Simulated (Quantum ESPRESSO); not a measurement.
# Phonon transport in KCl (Fm-3m) with pw.x and phono3py

How well does the lattice of KCl conduct heat, and how do the transport settings change the answer?

Measurements to reproduce:
- thermal conductivity 7.1 W/m/K near room temperature (given in “Combining the AFLOW GIBBS and Elastic Libraries to efficiently and robustly screen thermo-mechanical properties of solids”, 2017, arXiv:1611.05714)
- thermal conductivity 7.1 W/m/K near room temperature (given in “Predicting the lattice thermal conductivity of solids by solving the Boltzmann transport equation: AFLOW - AAPL an automated, accurate and efficient framework”, 2017, arXiv:1611.05481)

Calculated with Quantum ESPRESSO 7.5; DFT LDA, scalar-relativistic, plane waves, GBRV ultrasoft pseudopotentials.

## (1) The structure

It takes space group Fm-3m (No. 225, cubic). The conventional cell has a = 6.293 Å, b = 6.293 Å, c = 6.293 Å, α = 90.00°, β = 90.00°, γ = 90.00°. K has 6 Cl at 3.15 Å nearest. Nearest to Cl lie 6 K at 3.15 Å. Farther neighbours and most contacts between anions are not listed.

## (2) A first coarse run

Before spending time, one coarse run tells the gap and the pressure of the starting cell.

probe.in reads:

```
 &control
    calculation='scf',
    prefix='x',
    outdir='./tmp',
    pseudo_dir='./pseudo',
    tprnfor=.true.,
    tstress=.true.,
    verbosity='high',
 /
 &system
    ibrav=0,
    nat=2,
    ntyp=2,
    ecutwfc=40.0,
    ecutrho=240.0,
    occupations='smearing',
    smearing='gaussian',
    degauss=0.01,
 /
 &electrons
    conv_thr=1.0d-07,
    mixing_beta=0.7,
    electron_maxstep=100,
 /
ATOMIC_SPECIES
 K      39.0983  K.upf
 Cl     35.4500  Cl.upf
CELL_PARAMETERS angstrom
     0.000000000    3.146470000    3.146470000
     3.146470000    0.000000000    3.146470000
     3.146470000    3.146470000    0.000000000
ATOMIC_POSITIONS crystal
 K      0.000000000   0.000000000   0.000000000
 Cl     0.500000000   0.500000000   0.500000000
K_POINTS automatic
 6 6 6 0 0 0
```

Command:

```sh
OMP_NUM_THREADS=1 mpirun -n 8 pw.x -nk 8 -in probe.in > probe.out
```

Log:

```text
Program PWSCF v.7.5

     This program is part of the open-source Quantum ESPRESSO suite
     for quantum simulation of materials; please cite
         "P. Giannozzi et al., J. Phys.:Condens. Matter 21 395502 (2009);
         "P. Giannozzi et al., J. Phys.:Condens. Matter 29 465901 (2017);
         "P. Giannozzi et al., J. Chem. Phys. 152 154105 (2020);
     in publications or presentations arising from this work. More details at

     Message from routine setup:
     using ibrav=0 with symmetry is DISCOURAGED, use correct ibrav instead

     G-vector sticks info
     --------------------
     sticks:   dense  smooth     PW     G-vecs:    dense   smooth      PW
     Sum        1159     769    241                26469    14331    2421

     Using Slab Decomposition

     bravais-lattice index     =            0
     lattice parameter (alat)  =       8.4089  a.u.
     unit-cell volume          =     420.4336 (a.u.)^3
     number of atoms/cell      =            2
     number of atomic types    =            2
     number of electrons       =        16.00
     number of Kohn-Sham states=           12
     kinetic-energy cutoff     =      40.0000  Ry
     charge density cutoff     =     240.0000  Ry
     scf convergence threshold =      1.0E-07
     mixing beta               =       0.7000
     number of iterations used =            8  plain     mixing
     Exchange-correlation=  SLA  PZ   NOGX NOGC
                           (   1   1   0   0   0   0   0)

     celldm(1)=   8.408867  celldm(2)=   0.000000  celldm(3)=   0.000000
     celldm(4)=   0.000000  celldm(5)=   0.000000  celldm(6)=   0.000000

     crystal axes: (cart. coord. in units of alat)
               a(1) = (   0.000000   0.707107   0.707107 )
               a(2) = (   0.707107   0.000000   0.707107 )
               a(3) = (   0.707107   0.707107   0.000000 )

     reciprocal axes: (cart. coord. in units 2 pi/alat)
               b(1) = ( -0.707107  0.707107  0.707107 )
               b(2) = (  0.707107 -0.707107  0.707107 )
               b(3) = (  0.707107  0.707107 -0.707107 )

     PseudoPot. # 1 for K  read from file:
     ./pseudo/K.upf
     Pseudo is Ultrasoft + core correction, Zval =  9.0
     Using radial grid of  841 points,  6 beta functions with:
                l(1) =   0
                l(2) =   0
                l(3) =   1
                l(4) =   1
                l(5) =   2
                l(6) =   2
     Q(r) pseudized with  6 coefficients,  rinner =    1.500   1.500   1.500
                                                       1.500   1.500

     PseudoPot. # 2 for Cl read from file:
     ./pseudo/Cl.upf
     Pseudo is Ultrasoft + core correction, Zval =  7.0
     Using radial grid of  909 points,  6 beta functions with:
                l(1) =   0
                l(2) =   0
                l(3) =   1
                l(4) =   1
                l(5) =   2
                l(6) =   2
     Q(r) pseudized with  8 coefficients,  rinner =    1.300   1.300   1.300
                                                       1.300   1.300

     atomic species   valence    mass     pseudopotential
     K                 9.00    39.09830     K ( 1.00)
     Cl                7.00    35.45000     Cl( 1.00)

     48 Sym. Ops., with inversion, found

                                    s                        frac. trans.

      isym =  1     identity

 cryst.   s( 1) = (     1          0          0      )
                  (     0          1          0      )
                  (     0          0          1      )

 cart.    s( 1) = (  1.0000000 -0.0000000  0.0000000 )
                  ( -0.0000000  1.0000000  0.0000000 )
                  ( -0.0000000  0.0000000  1.0000000 )

      isym =  2     180 deg rotation - cart. axis [0,0,1]

 cryst.   s( 2) = (     0          1         -1      )
                  (     1          0         -1      )
                  (     0          0         -1      )

 cart.    s( 2) = ( -1.0000000  0.0000000  0.0000000 )
                  (  0.0000000 -1.0000000  0.0000000 )
                  (  0.0000000 -0.0000000  1.0000000 )

      isym =  3     180 deg rotation - cart. axis [0,1,0]

 cryst.   s( 3) = (     0         -1          1      )
                  (     0         -1          0      )
                  (     1         -1          0      )

 cart.    s( 3) = ( -1.0000000 -0.0000000 -0.0000000 )
                  (  0.0000000  1.0000000 -0.0000000 )
                  (  0.0000000  0.0000000 -1.0000000 )

      isym =  4     180 deg rotation - cart. axis [1,0,0]

 cryst.   s( 4) = (    -1          0          0      )
                  (    -1          0          1      )
                  (    -1          1          0      )

 cart.    s( 4) = (  1.0000000  0.0000000 -0.0000000 )
                  ( -0.0000000 -1.0000000 -0.0000000 )
                  ( -0.0000000 -0.0000000 -1.0000000 )

      isym =  5     180 deg rotation - cart. axis [1,1,0]

 cryst.   s( 5) = (    -1          0          1      )
[...]
cart.    s( 5) = ( -0.0000000  1.0000000 -0.0000000 )
[...]
isym =  6     180 deg rotation - cart. axis [1,-1,0]

 cryst.   s( 6) = (     0         -1          0      )
[...]
cart.    s( 6) = (  0.0000000 -1.0000000 -0.0000000 )
[...]
isym =  7      90 deg rotation - cart. axis [0,0,-1]

 cryst.   s( 7) = (     0          1          0      )
[...]
cart.    s( 7) = (  0.0000000  1.0000000  0.0000000 )
[...]
isym =  8      90 deg rotation - cart. axis [0,0,1]

 cryst.   s( 8) = (     1          0         -1      )
[...]
cart.    s( 8) = ( -0.0000000 -1.0000000  0.0000000 )
[...]
isym =  9     180 deg rotation - cart. axis [1,0,1]

 cryst.   s( 9) = (    -1          1          0      )
[...]
cart.    s( 9) = (  0.0000000  0.0000000  1.0000000 )
[...]
isym = 10     180 deg rotation - cart. axis [-1,0,1]

 cryst.   s(10) = (     0          0         -1      )
[...]
cart.    s(10) = ( -0.0000000  0.0000000 -1.0000000 )
[...]
isym = 11      90 deg rotation - cart. axis [0,1,0]

 cryst.   s(11) = (     0          0          1      )
[...]
cart.    s(11) = ( -0.0000000 -0.0000000  1.0000000 )
[...]
isym = 12      90 deg rotation - cart. axis [0,-1,0]

 cryst.   s(12) = (     1         -1          0      )
[...]
1.0000   1.0000   1.0000   1.0000   1.0000   1.0000   1.0000   1.0000
     0.0000   0.0000   0.0000   0.0000

          k = 0.2357 0.0000-0.0000 (  1800 PWs)   bands (ev):

   -26.2459 -11.4646  -9.9145  -9.9145  -9.8246   0.1843   0.5554   0.5554
     6.1654   8.0237   9.4182   9.4191

     occupation numbers
     1.0000   1.0000   1.0000   1.0000   1.0000   1.0000   1.0000   1.0000
     0.0000   0.0000   0.0000   0.0000

          k = 0.3536 0.1179-0.1179 (  1804 PWs)   bands (ev):

   -26.2411 -11.5030  -9.9247  -9.9226  -9.7813  -0.1287   0.3875   0.4387
     7.1654   7.8547  10.1478  10.3054

     occupation numbers
     1.0000   1.0000   1.0000   1.0000   1.0000   1.0000   1.0000   1.0000
     0.0000   0.0000   0.0000   0.0000

          k =-0.2357-0.4714 0.4714 (  1787 PWs)   bands (ev):

   -26.2372 -11.5434  -9.9391  -9.9223  -9.7287  -0.3353   0.2306   0.3113
     7.8887   8.6104  10.6219  10.8658

     occupation numbers
     1.0000   1.0000   1.0000   1.0000   1.0000   1.0000   1.0000   1.0000
     0.0000   0.0000   0.0000   0.0000

          k =-0.1179-0.3536 0.3536 (  1800 PWs)   bands (ev):

   -26.2381 -11.5478  -9.9499  -9.9105  -9.7151  -0.3125   0.2839   0.2947
     7.8312   8.5597  10.2898  10.4233

     occupation numbers
     1.0000   1.0000   1.0000   1.0000   1.0000   1.0000   1.0000   1.0000
     0.0000   0.0000   0.0000   0.0000

          k = 0.0000-0.2357 0.2357 (  1817 PWs)   bands (ev):

[...]
occupation numbers
[...]
k = 0.4714 0.0000-0.0000 (  1768 PWs)   bands (ev):

[...]
occupation numbers
[...]
k =-0.1179-0.5893 0.5893 (  1785 PWs)   bands (ev):

[...]
occupation numbers
[...]
k =-0.0000-0.4714 0.4714 (  1790 PWs)   bands (ev):

[...]
occupation numbers
[...]
k =-0.7071 0.0000 0.0000 (  1772 PWs)   bands (ev):

   -26.2346 -11.3125 -10.0554  -9.9598  -9.9598  -0.0670   0.3949   0.3949
     6.7978   8.5870  10.2723  10.6429

     occupation numbers
     1.0000   1.0000   1.0000   1.0000   1.0000   1.0000   1.0000   1.0000
     0.0000   0.0000   0.0000   0.0000

          k =-0.2357-0.4714 0.7071 (  1806 PWs)   bands (ev):

   -26.2373 -11.4796  -9.9667  -9.9385  -9.7910  -0.1780   0.2948   0.3087
     7.7983   8.0654  10.2358  11.0098

     occupation numbers
     1.0000   1.0000   1.0000   1.0000   1.0000   1.0000   1.0000   1.0000
     0.0000   0.0000   0.0000   0.0000

          k =-0.1179-0.3536 0.5893 (  1792 PWs)   bands (ev):

   -26.2354 -11.4659  -9.9837  -9.9637  -9.7839  -0.1327   0.1634   0.2535
     8.2141   8.4735  10.0125  10.3596

     occupation numbers
     1.0000   1.0000   1.0000   1.0000   1.0000   1.0000   1.0000   1.0000
     0.0000   0.0000   0.0000   0.0000

          k =-0.7071 0.2357 0.0000 (  1786 PWs)   bands (ev):

   -26.2345 -11.3881 -10.0313  -9.9838  -9.8454   0.0224   0.1791   0.2490
     7.5313   9.1938   9.3341  10.5202

     occupation numbers
     1.0000   1.0000   1.0000   1.0000   1.0000   1.0000   1.0000   1.0000
     0.0000   0.0000   0.0000   0.0000

     the Fermi energy is     2.3752 ev

!    total energy              =     -90.53861793 Ry
     estimated scf accuracy    <          3.8E-09 Ry
     smearing contrib. (-TS)   =      -0.00000000 Ry
     internal energy E=F+TS    =     -90.53861793 Ry

     The total energy is F=E-TS. E is the sum of the following terms:
     one-electron contribution =     -30.36559649 Ry
     hartree contribution      =      19.82935226 Ry
     xc contribution           =     -18.33549364 Ry
     ewald contribution        =     -61.66688006 Ry

     convergence has been achieved in   7 iterations

     negative rho (up, down):  1.430E-02 0.000E+00

     Forces acting on atoms (cartesian axes, Ry/au):

     atom    1 type  1   force =    -0.00000000   -0.00000000    0.00000000
     atom    2 type  2   force =    -0.00000000   -0.00000000    0.00000000
     The non-local contrib.  to forces
     atom    1 type  1   force =     0.00000000    0.00000000   -0.00000000
     atom    2 type  2   force =    -0.00000000   -0.00000000   -0.00000000
     The ionic contribution  to forces
     atom    1 type  1   force =     0.00000000    0.00000000    0.00000000
     atom    2 type  2   force =     0.00000000   -0.00000000    0.00000000
     The local contribution  to forces
     atom    1 type  1   force =     0.00000000    0.00000000    0.00000000
     atom    2 type  2   force =    -0.00000000   -0.00000000   -0.00000000
     The core correction contribution to forces
     atom    1 type  1   force =    -0.00000000   -0.00000000    0.00000000
     atom    2 type  2   force =    -0.00000000    0.00000000   -0.00000000
     The Hubbard contrib.    to forces
     atom    1 type  1   force =     0.00000000    0.00000000    0.00000000
     atom    2 type  2   force =     0.00000000    0.00000000    0.00000000
     The SCF correction term to forces
     atom    1 type  1   force =    -0.00000000   -0.00000000   -0.00000000
     atom    2 type  2   force =    -0.00000000   -0.00000000   -0.00000000

     Total force =     0.000000     Total SCF correction =     0.000000

     Computing stress (Cartesian axis) and pressure

     negative rho (up, down):  1.430E-02 0.000E+00
          total   stress  (Ry/bohr**3)                   (kbar)     P=      -26.33
  -0.00017902   0.00000000  -0.00000000          -26.33        0.00       -0.00
   0.00000000  -0.00017902  -0.00000000            0.00      -26.33       -0.00
  -0.00000000  -0.00000000  -0.00017902           -0.00       -0.00      -26.33

     kinetic stress (kbar)   6876.14     -0.00     -0.00
                               -0.00   6876.14     -0.00
                               -0.00     -0.00   6876.14

     local   stress (kbar)  -5075.23     -0.00      0.00
                               -0.00  -5075.23      0.00
                                0.00      0.00  -5075.23

     nonloc. stress (kbar)   4816.95      0.00      0.00
                                0.00   4816.95      0.00
                                0.00      0.00   4816.95

     hartree stress (kbar)   2312.69      0.00      0.00
                                0.00   2312.69      0.00
                                0.00      0.00   2312.69

     exc-cor stress (kbar)   -277.13      0.00      0.00
                                0.00   -277.13      0.00
                                0.00      0.00   -277.13

     corecor stress (kbar)  -1487.56     -0.00      0.00
                               -0.00  -1487.56     -0.00
                                0.00     -0.00  -1487.56

     ewald   stress (kbar)  -7192.19      0.00      0.00
                                0.00  -7192.19      0.00
                                0.00      0.00  -7192.19

     hubbard stress (kbar)      0.00      0.00      0.00
                                0.00      0.00      0.00
                                0.00      0.00      0.00

     DFT-D   stress (kbar)      0.00      0.00      0.00
[...]
XDM     stress (kbar)      0.00      0.00      0.00
[...]
dft-nl  stress (kbar)      0.00      0.00      0.00
                                0.00      0.00      0.00
                                0.00      0.00      0.00

     TS-vdW  stress (kbar)      0.00      0.00      0.00
                                0.00      0.00      0.00
                                0.00      0.00      0.00

     MDB     stress (kbar)      0.00      0.00      0.00
                                0.00      0.00      0.00
                                0.00      0.00      0.00

     3D-RISM stress (kbar)      0.00      0.00      0.00
                                0.00      0.00      0.00
                                0.00      0.00      0.00

     Writing all to output data dir ./tmp/x.save/ :
     XML data file, charge density, pseudopotentials, collected wavefunctions

   JOB DONE.
```

Run time: 2.5 s. Hardware: 8 MPI ranks of Arm Neoverse V1, shared host.

This step gave:

```yaml
volume_per_atom: 31.15 Å³
pressure: -2.633 GPa
gap_on_the_k_mesh: 4.741 eV
```

The start is under -2.6 GPa at this level and looks like an insulator or semiconductor on this mesh.

(Continued in part 2 of 5.)

[Logs are printed without paths, hosts, clocks, repeated set-up lines and the standing remarks that a program may print on its own settings, such as how far it seeks lower states.]

[Hosts, paths, dates, database ids (printed as entryN), source tags and the programs' standing remarks are cut or masked in the printed files.]

[A step with changed settings may run another functional than the one named; its input shows which.]

[Pressures of single members of a volume series are the stress at the run's cutoff; with an incomplete basis they can lie off −dE/dV of the same runs, and they are not shown converged.]
